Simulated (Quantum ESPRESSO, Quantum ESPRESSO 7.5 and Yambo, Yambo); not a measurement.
# Excitons of GaAs (F-43m): kernels and approximations

Aim: the absorption spectrum of GaAs (F-43m) with electron-hole interaction, and what each part of the kernel does.

Program: Quantum ESPRESSO 7.5 and Yambo 5.3.0. Level of theory: PBE and many-body steps on it, plane waves. Results are calculated unless marked as measured.

## Step 1: The starting structure

Symmetry: F-43m, No. 216, cubic system. Conventional cell: a = 5.654 Å, b = 5.654 Å, c = 5.654 Å, α = 90.00°, β = 90.00°, γ = 90.00°. Ga has 4 As at 2.45 Å nearest. Nearest to As lie 4 Ga at 2.45 Å. Farther neighbours are not listed.

The cell and positions come from the Crystallography Open Database and are kept as given unless a step says otherwise.

## Step 2: Empty states on the mesh, 4×4×4 mesh, 210 bands

This step: Quantum ESPRESSO 7.5; DFT, PBE, plane waves, norm-conserving pseudopotentials.

The sums over transitions need many empty states on a uniform mesh; this step solves for them.

The input, pw.in:

```
&control
  calculation = 'nscf'
  prefix = 'x'
  outdir = 'o'
  pseudo_dir = 'pseudo'
/
&system
  ibrav = 0
  nat = 2
  ntyp = 2
  ecutwfc = 104.0
  nbnd = 210
  force_symmorphic = .true.
/
&electrons
  conv_thr = 1e-9
  electron_maxstep = 80
  diago_full_acc = .true.
  diago_thr_init = 5e-6
/
ATOMIC_SPECIES
  Ga 69.723 Ga.upf
  As 74.922 As.upf
CELL_PARAMETERS angstrom
  0.0000000000 2.8268500000 2.8268500000
  2.8268500000 0.0000000000 2.8268500000
  2.8268500000 2.8268500000 0.0000000000
ATOMIC_POSITIONS crystal
  Ga 0.0000000000 0.0000000000 0.0000000000
  As 0.2500000000 0.2500000000 0.2500000000
K_POINTS automatic
  4 4 4 0 0 0
```

Launch:

```sh
$ OMP_NUM_THREADS=1 mpirun -n 4 pw.x -nk 4 -in pw.in > pw.out
```

Output:

```text
Program PWSCF v.7.5 starts

     This program is part of the open-source Quantum ESPRESSO suite
     for quantum simulation of materials; please cite
         "P. Giannozzi et al., J. Phys.:Condens. Matter 21 395502 (2009);
         "P. Giannozzi et al., J. Phys.:Condens. Matter 29 465901 (2017);
         "P. Giannozzi et al., J. Chem. Phys. 152 154105 (2020);
     in publications or presentations arising from this work. More details at

     Atomic positions and unit cell read from directory:
     o/x.save/

     Message from routine setup:
[...]
-174.9302-133.8473-118.3121-118.3121-118.3121 -84.5717 -84.5717 -84.5717
[...]
66.3909  66.3909  66.8454  68.4226  68.4226  68.6866  68.6866  68.7091
     [... 15 further rows ...]
   146.3340 146.7244 146.7244 147.8473 149.9770 149.9913 149.9913 150.4310
   151.3738 151.3738

          k = 0.3536 0.0000 0.0000 (  5457 PWs)   bands (ev):

     [... further k-points ...]

     highest occupied, lowest unoccupied level (ev):     9.8275   10.3456

     XML data file, pseudopotentials, collected wavefunctions

=------------------------------------------------------------------------------=
   JOB DONE.
=------------------------------------------------------------------------------=
```

Run time: 24 s. Hardware: 4 MPI ranks of Arm Neoverse V1, shared host; peak memory 0.6 GiB; 95 s of CPU time.

Numbers from this step:

```
gap                                                           : 0.5181 eV
k of the valence top                                          : 0, 0, 0
k of the conduction bottom                                    : 0, 0, 0
least direct gap                                              : 0.5181 eV
k points computed                                             : 8
lowest point of the top converged band, above the valence top : 137.6153 eV
```

On this mesh the gap is 0.518 eV.

The density comes from a self-consistent run that is not shown.

## Step 3: Conversion and set-up

This step: Yambo 5.3.0; conversion and set-up on PBE, plane waves, norm-conserving pseudopotentials.

The states are converted to the many-body program's format and the q mesh is built.

Launch:

```sh
$ (cd o/x.save; p2y > p2y.log; mv SAVE ../..); yambo > setup.log
```

Output:

```text
 Yambo, version 5.3.0

 [02] CORE Variables Setup
 =========================

  [02.01] Unit cells
  ==================

  Cell kind             :  FCC
  Atoms in the cell     :  Ga  As
  number of Ga atoms    :  1
  number of As atoms    :  1

  List of atomic masses
  Mass of Ga    :  69.72300
  Mass of As    :  74.92200

  List of atomic coordinates    : [cc]
  Ga1       :  0.000000  0.000000  0.000000  order 1
  As1       :  2.670986  2.670986  2.670986  order 2

  Alat factors          :  5.341972  5.341972  5.341972 [a.u.]
  Direct lattice volume :  304.8842 [a.u.]
[...]
==========================================

 IBZ Q-points                                      :   8
 BZ  Q-points                                      :   64

 K/Q-points units:
 rlu = crystal or reduced units; cc = cartesian coordinates; iku = interal k-units

 Q [1]          [rlu]:  0.000000  0.000000  0.000000
 Q [2]          [rlu]: -0.91587E-18 -0.91587E-18  0.25000
 Q [3]          [rlu]:  0.18317E-17  0.18317E-17 -0.50000
[...]
Q [7]          [rlu]:  0.52231E-17 -0.50000     -0.50000
 Q [8]          [rlu]:  0.250000 -0.500000 -0.250000

  [03.01] X indexes
  =================

   [03.01.01] Sigma indexes
   ========================

 [06] Game Over & Game summary
```

## Step 4: Screening and self-energy, 4×4×4 mesh, 210 bands, screening to 210.9 eV

Now the one-shot GW correction: screening in the RPA, then the self-energy of the levels asked for.

This step: G0W0 on PBE, plane waves, norm-conserving pseudopotentials.

The input, gw1.in:

```
HF_and_locXC
gw0
dyson
ppa
em1d
rim_cut
RandQpts= 1000000
RandGvec= 1 RL
EXXRLvcs= 104 Ry
VXCRLvcs= 416 Ry
Chimod= "HARTREE"
% BndsRnXp
 1 | 210 |
%
NGsBlkXp= 15.5 Ry
% LongDrXp
 1 | 1 | 1 |
%
% GbndRnge
 1 | 210 |
%
DysSolver= "n"
ExtendOut
PPAPntXp= 27.21138 eV
% QPkrange
 1 | 8 | 20 | 26 |
%
```

Launch:

```sh
$ OMP_NUM_THREADS=1 mpirun -n 4 yambo -F gw1.in -J gw1 -C gw1 > gw1.log
```

Output:

```text
 Yambo, version 5.3.0

 [02] CORE Variables Setup
 =========================

  [... cell, symmetries and grids as in the set-up ...]

  [02.05] Energies & Occupations
  ==============================

  [X] === General ===
  [X] Electronic Temperature                        :  0.000000  0.000000 [eV K]
  [X] Bosonic    Temperature                        :  0.000000  0.000000 [eV K]
  [X] Finite Temperature mode                       : no
  [X] El. density                                   :  0.97390E+24 [cm-3]
[...]
Sx RL components                                 :   5601

   QP @ state[ 1 ] K range                          :   1   8
   QP @ state[ 1 ] b range                          :  20  26
   GF energies kind                                 : Perdew, Burke & Ernzerhof(X)+Perdew, Burke & Ernzerhof(C)
   GF WF`s kind                                     : Perdew, Burke & Ernzerhof(X)+Perdew, Burke & Ernzerhof(C)
   Xs energies kind                                 : Perdew, Burke & Ernzerhof(X)+Perdew, Burke & Ernzerhof(C)
   Xs WF`s kind                                     : Perdew, Burke & Ernzerhof(X)+Perdew, Burke & Ernzerhof(C)

 [11] Game Over & Game summary
```

Numbers from this step:

```yaml
g0w0_gap_on_the_mesh: 1.142 eV
starting_gap_on_the_mesh: 0.5181 eV
k_of_the_valence_top: 0, 0, 0
k_of_the_conduction_bottom: 0, 0, 0
least_direct_g0w0_gap_on_the_computed_points: 1.142 eV
```

The gap on the mesh goes from 0.52 eV to 1.14 eV, a correction of +0.62 eV.

The gap opens by 0.623 eV; the next steps shift the empty bands rigidly by 0.623 eV.

## Step 5: Excitons

Optical absorption needs the electron-hole interaction, solved here in a basis of vertical transitions on the mesh.

This step: Bethe-Salpeter equation on PBE with a scissors shift, plane waves, norm-conserving pseudopotentials.

The input, bse3.in:

```
optics
bss
bse
em1s
dipoles
rim_cut
RandQpts= 1000000
RandGvec= 1 RL
Chimod= "HARTREE"
BSKmod= "SEX"
BSEmod= "resonant"
BSSmod= "d"
BSENGexx= 30 Ry
BSENGBlk= 6 Ry
% BSEQptR
 1 | 1 |
%
% BSEBands
 20 | 26 |
%
% BEnRange
 0 | 6 | eV
%
% BDmRange
 0.1 | 0.1 | eV
%
BEnSteps= 121
% BLongDir
 1 | 0 | 0 |
%
% BndsRnXs
 1 | 109 |
%
NGsBlkXs= 6 Ry
% LongDrXs
 1 | 1 | 1 |
%
% KfnQP_E
 0.623 | 1.0 | 1.0 |
%
WRbsWF
```

Launch:

```sh
$ OMP_NUM_THREADS=1 mpirun -n 4 yambo -F bse3.in -J bse3 -C bse3 > bse3.log
```

Output:

```text
 Yambo, version 5.3.0

 [02] CORE Variables Setup
 =========================

  [... cell, symmetries and grids as in the set-up ...]

  [02.05] Energies & Occupations
  ==============================

  [X] === General ===
  [X] Electronic Temperature                        :  0.000000  0.000000 [eV K]
  [X] Bosonic    Temperature                        :  0.000000  0.000000 [eV K]
  [X] Finite Temperature mode                       : no
  [X] El. density                                   :  0.97390E+24 [cm-3]
  [X] Fermi Level                                   :  9.827511 [eV]

  [X] === Gaps and Widths ===
  [X] Conduction Band Min                           :  0.518057 [eV]
  [X] Valence Band Max                              :  0.000000 [eV]
  [X] Filled Bands                                  :  22
  [X] Empty Bands                                   :   23  210
  [X] Direct Gap                                    :  0.518057 [eV]
  [X] Direct Gap localized at k                     :  1
  [X] Indirect Gap                                  :  0.518057 [eV]
  [X] Indirect Gap between kpts                     :  1  1
  [X] Last valence band width                       :  3.339194 [eV]
  [X] 1st conduction band width                     :  4.106600 [eV]

 [03] Transferred momenta grid and indexing
 ==========================================

 [BZ sampling] Q-grid is User defined and/or read from the database

 IBZ Q-points                                      :   8
 BZ  Q-points                                      :   64

 K/Q-points units:
 rlu = crystal or reduced units; cc = cartesian coordinates; iku = interal k-units

 Q [1]          [rlu]:  0.000000  0.000000  0.000000
 Q [2]          [rlu]: -0.91587E-18 -0.91587E-18  0.25000
 Q [3]          [rlu]:  0.18317E-17  0.18317E-17 -0.50000
 Q [4]          [rlu]: -0.26116E-17  0.25000      0.25000
 Q [5]          [rlu]:  0.71282E-16  0.25000      0.50000
 Q [6]          [rlu]:  0.18317E-17  0.25000     -0.25000
 Q [7]          [rlu]:  0.52231E-17 -0.50000     -0.50000
 Q [8]          [rlu]:  0.250000 -0.500000 -0.250000

  [03.01] X + BSE indexes
  =======================

   [03.01.01] Sigma indexes
   ========================

 [04] Coloumb potential Random Integration (RIM)
 ===============================================

  [04.01] RIM initialization
  ==========================

  * Diagonal components only detected *

  8 x (sBL volume)        :  0.101699 [a.u.]
  sBZ random points       :  1000000
  Points outside the sBZ  :   7987327
  RL volume               :  0.813588 [a.u.]
  Integrated volume       :  0.814879 [a.u.]

  [04.02] RIM integrals
  =====================

  Gamma point sphere radius             :  0.084669 [a.u.]
  Points outside the sphere             :   799513
  [Int_sBZ(q=0) 1/q^2]*(Vol_sBZ)^(-1/3) =:  7.764325
                                 should be <:  7.795600

  Summary of Coulomb integrals for non-metallic bands |Q|[au] RIM/Bare

  Q [1] 0.100000E-4 0.995988 * Q [2] 0.254653 1.066317
  Q [4] 0.294048 1.065091 * Q [6] 0.415847 1.027759
  Q [5] 0.487623 1.020584 * Q [3] 0.509306 1.018268
  Q [7] 0.588096 1.014689 * Q [8] 0.657511 1.011648

 [05] External/Internal QP corrections
 =====================================

 [QP_apply] Action to be applied: USER defined scissor

  [05.01]  QP corrections report
  ==============================

  [K+QP] === General ===
  [K+QP] Electronic Temperature                     :  0.000000  0.000000 [eV K]
  [K+QP] Bosonic    Temperature                     :  0.000000  0.000000 [eV K]
  [K+QP] Finite Temperature mode                    : no
  [K+QP] El. density                                :  0.97390E+24 [cm-3]
  [K+QP] Fermi Level                                :  0.000000 [eV]

  [K+QP] === Gaps and Widths ===
  [K+QP] Conduction Band Min                        :  1.141057 [eV]
  [K+QP] Valence Band Max                           :  0.000000 [eV]
  [K+QP] Filled Bands                               :  22
  [K+QP] Empty Bands                                :   23  210
  [K+QP] Direct Gap                                 :  1.141057 [eV]
  [K+QP] Direct Gap localized at k                  :  1
  [K+QP] Indirect Gap                               :  1.141057 [eV]
  [K+QP] Indirect Gap between kpts                  :  1  1
  [K+QP] Last valence band width                    :  3.339194 [eV]
  [K+QP] 1st conduction band width                  :  4.106600 [eV]

  [coarse-grid] Minimum Bare Gap        [ev]:  0.518057
  [coarse-grid] Minimum Gap Correction  [ev]:  0.623000

  Eqp @ K [1]
  -184.7577 -143.6748 -128.1396 -128.1396 -128.1396  -94.3994  -94.3994  -94.3994
  -35.15048 -35.15048 -35.15048 -35.14141 -35.14141 -14.79439 -14.79439 -14.79439
   -14.717      -14.717      -12.726     -0.49097E-09 -0.12271E-09   0.0000       1.1411       4.3597
    4.35966   4.35966   8.22483  10.78504  10.78504  12.19124  12.19124  12.19124
   15.18553  26.31681  26.31681  26.31681  27.30862  27.30862  27.30862  27.54813
   27.54813  27.54813  28.54346  28.54346  35.70855  40.27610  40.27610  40.27610
  Eqp @ K [2]
[...]
Eqp @ K [3]
[...]
Eqp @ K [4]
[...]
Eqp @ K [5]
[...]
[... 2 further k-points ...]
  Eqp @ K [8]
[...]
6.03852   6.67396  11.70191  12.90580  13.93558  14.38987  17.45590  18.37983
   18.45157  18.96787  20.35794  21.62289  22.09832  23.64552  25.23733  25.52402
   26.98333  27.07686  27.55805  27.83277  27.98374  29.00310  35.15183  35.45955

 [06] Dipoles
 ============

  [06.01] Setup: observables and procedures
  =========================================

  [WARNING] [r,Vnl^pseudo] included in position and velocity dipoles.

  [WARNING] In case H contains other non local terms, these are neglected

 [07] Static Dielectric Matrix
 =============================

 [WR./bse3//ndb.em1s]------------------------------------------------------------
  Brillouin Zone Q/K grids (IBZ/BZ)                :    8   64    8   64
  RL vectors                                       :   6567 [WF]
  Coulomb cutoff potential                         : none
  Electronic Temperature                           :  0.000000 [K]
  Bosonic    Temperature                           :  0.000000 [K]
  Static diel. fun.  energies                      : Perdew, Burke & Ernzerhof(X)+Perdew, Burke & Ernzerhof(C)
  wavefunctions                                    : Perdew, Burke & Ernzerhof(X)+Perdew, Burke & Ernzerhof(C)
  Global Gauge                                     : length
  X matrix size                                    :   89
  X band range                                     :    1  109
  X e/h energy range                               : -1.000000 -1.000000 [eV]
  X Time ordering                                  : T
  X Hxc Kernel                                     : HARTREE
  X Drude frequency                                :  0.000000  0.000000
  X poles                                          :  100.0000 [o/o]
  RL vectors in the sum                            :   6567
  [r,Vnl] included                                 : yes
  Field direction                                  :  0.577350E-5  0.577350E-5  0.577350E-5
  BZ energy Double Grid                            : no
  BZ energy DbGd points                            : 0
  BZ Q point size factor                           : -1.000000
  X Optical Averaged directions                    : none

 [08] Bethe Salpeter Equation driver
 ===================================

  [08.01] Bethe Salpeter Equation @q1
  ===================================

   [08.01.01] Transition pre-analysis @q1
   ======================================

   [08.01.02] Transition Groups build-up @q1
   =========================================

   [BSK] Transition groups (total):  16
   [BSK] Size (resonant):   768
   [BSK]         (total):   768
   [BSK] N. of matrices :  1

   [08.01.03] Loading Dipoles @q1
   ==============================

   [08.01.04] Independent Particles properties @q1
   ===============================================

   ==========================================================

   [BSE] Exchange components :   893
   [BSE] Correlation components :    89   387

    [08.01.05.01] Screened interaction header I/O
    =============================================

    [08.01.05.02] Main kernel loop
    ==============================

    [08.01.05.03] Wave-Function Phases
    ==================================

    [BSE] WF phases found       :  50.70685 [o/o]

   [08.01.06] BSE solver(s) @q1
   ============================

   [08.01.07] Diago Solver @q1
   ===========================

 [11] Game Over & Game summary
```

This step gave:

```yaml
transitions_in_the_window: 768
direct_gap_of_the_transition_levels: 1.141 eV
lowest_state: 1.130 eV
first_strong_exciton_over_a_fiftieth_of_the_strongest_listed: 1.130 eV
binding_of_the_lowest_state_below_the_direct_gap: 0.01056 eV
coulomb_term_of_one_mesh_cell: 0.02382 eV
```

The binding is 0.44 times the screened Coulomb term of one mesh cell (0.02 eV), so it is not shown settled.

The lowest state lies at 1.130 eV, 0.011 eV under the direct gap.

Lines within 3 meV are set at the lowest of them, and the highest group, which the list may cut short, is left out. Exciton lines, with heights relative to the strongest:

| position (eV) | lines merged | strength, relative |
| --- | --- | --- |
| 1.131 | 3 | 100 |
| 2.637 | 3 | 49 |
| 2.678 | 3 | 0.0 |
| 2.709 | 2 | 0.0 |
| 2.758 | 3 | 0.1 |
| 2.762 | 5 | 0.0 |

The ε₂ has structure finer than the step of the table below, so its rows give means over 0.2 eV, whole bins alone (the curve runs from 0 to 6 eV). Peaks (eV: height): BSE 1.15: 322, 2.65: 161, 4.55: 52.4; no electron-hole interaction 1.15: 300, 2.75: 154, 4.85: 72.5.

Field along x; broadening 0.1 eV; transition window only. Limits: finite bands, cutoff and mesh; screening runs away on this mesh; no spin-orbit coupling; coarse k mesh; exciton not shown settled in the k mesh. Table of ε₂ by photon energy; means over each step:

| photon energy (eV) | BSE | no electron-hole interaction |
| --- | --- | --- |
| 0.2 | 4.20 | 3.74 |
| 0.4 | 6.66 | 5.88 |
| 0.6 | 12.3 | 10.8 |
| 0.8 | 31.0 | 26.5 |
| 1.0 | 146 | 121 |
| 1.2 | 220 | 209 |
| 1.4 | 46.6 | 45.4 |
| 1.6 | 16.8 | 15.7 |
| 1.8 | 9.96 | 8.85 |
| 2.0 | 8.65 | 7.01 |
| 2.2 | 11.7 | 7.92 |
| 2.4 | 30.7 | 14.2 |
| 2.6 | 122 | 54.6 |
| 2.8 | 55.0 | 114 |
| 3.0 | 13.9 | 27.3 |
| 3.2 | 6.72 | 9.39 |
| 3.4 | 4.59 | 5.39 |
| 3.6 | 4.08 | 4.23 |
| 3.8 | 4.89 | 4.41 |
| 4.0 | 9.36 | 6.84 |
| 4.2 | 35.1 | 21.3 |
| 4.4 | 44.0 | 34.1 |
| 4.6 | 42.5 | 42.6 |
| 4.8 | 28.8 | 57.4 |
| 5.0 | 10.5 | 37.0 |
| 5.2 | 4.33 | 10.0 |
| 5.4 | 3.72 | 6.93 |
| 5.6 | 5.24 | 10.5 |
| 5.8 | 8.88 | 14.3 |

(Part 1 of 3 ends here.)

[Paths, hosts, dates, memory and timing lines, banners, echoed tables and standing remarks are left out of the program output.]

[Logs are printed without paths, hosts, clocks, repeated set-up lines and the standing remarks that a program may print on its own settings, such as how far it seeks lower states.]

[Runs of the session that timed out or met a known fault of the program may be left out.]

[Hosts, paths, dates, database ids (printed as entryN), source tags and the programs' standing remarks are cut or masked in the printed files.]
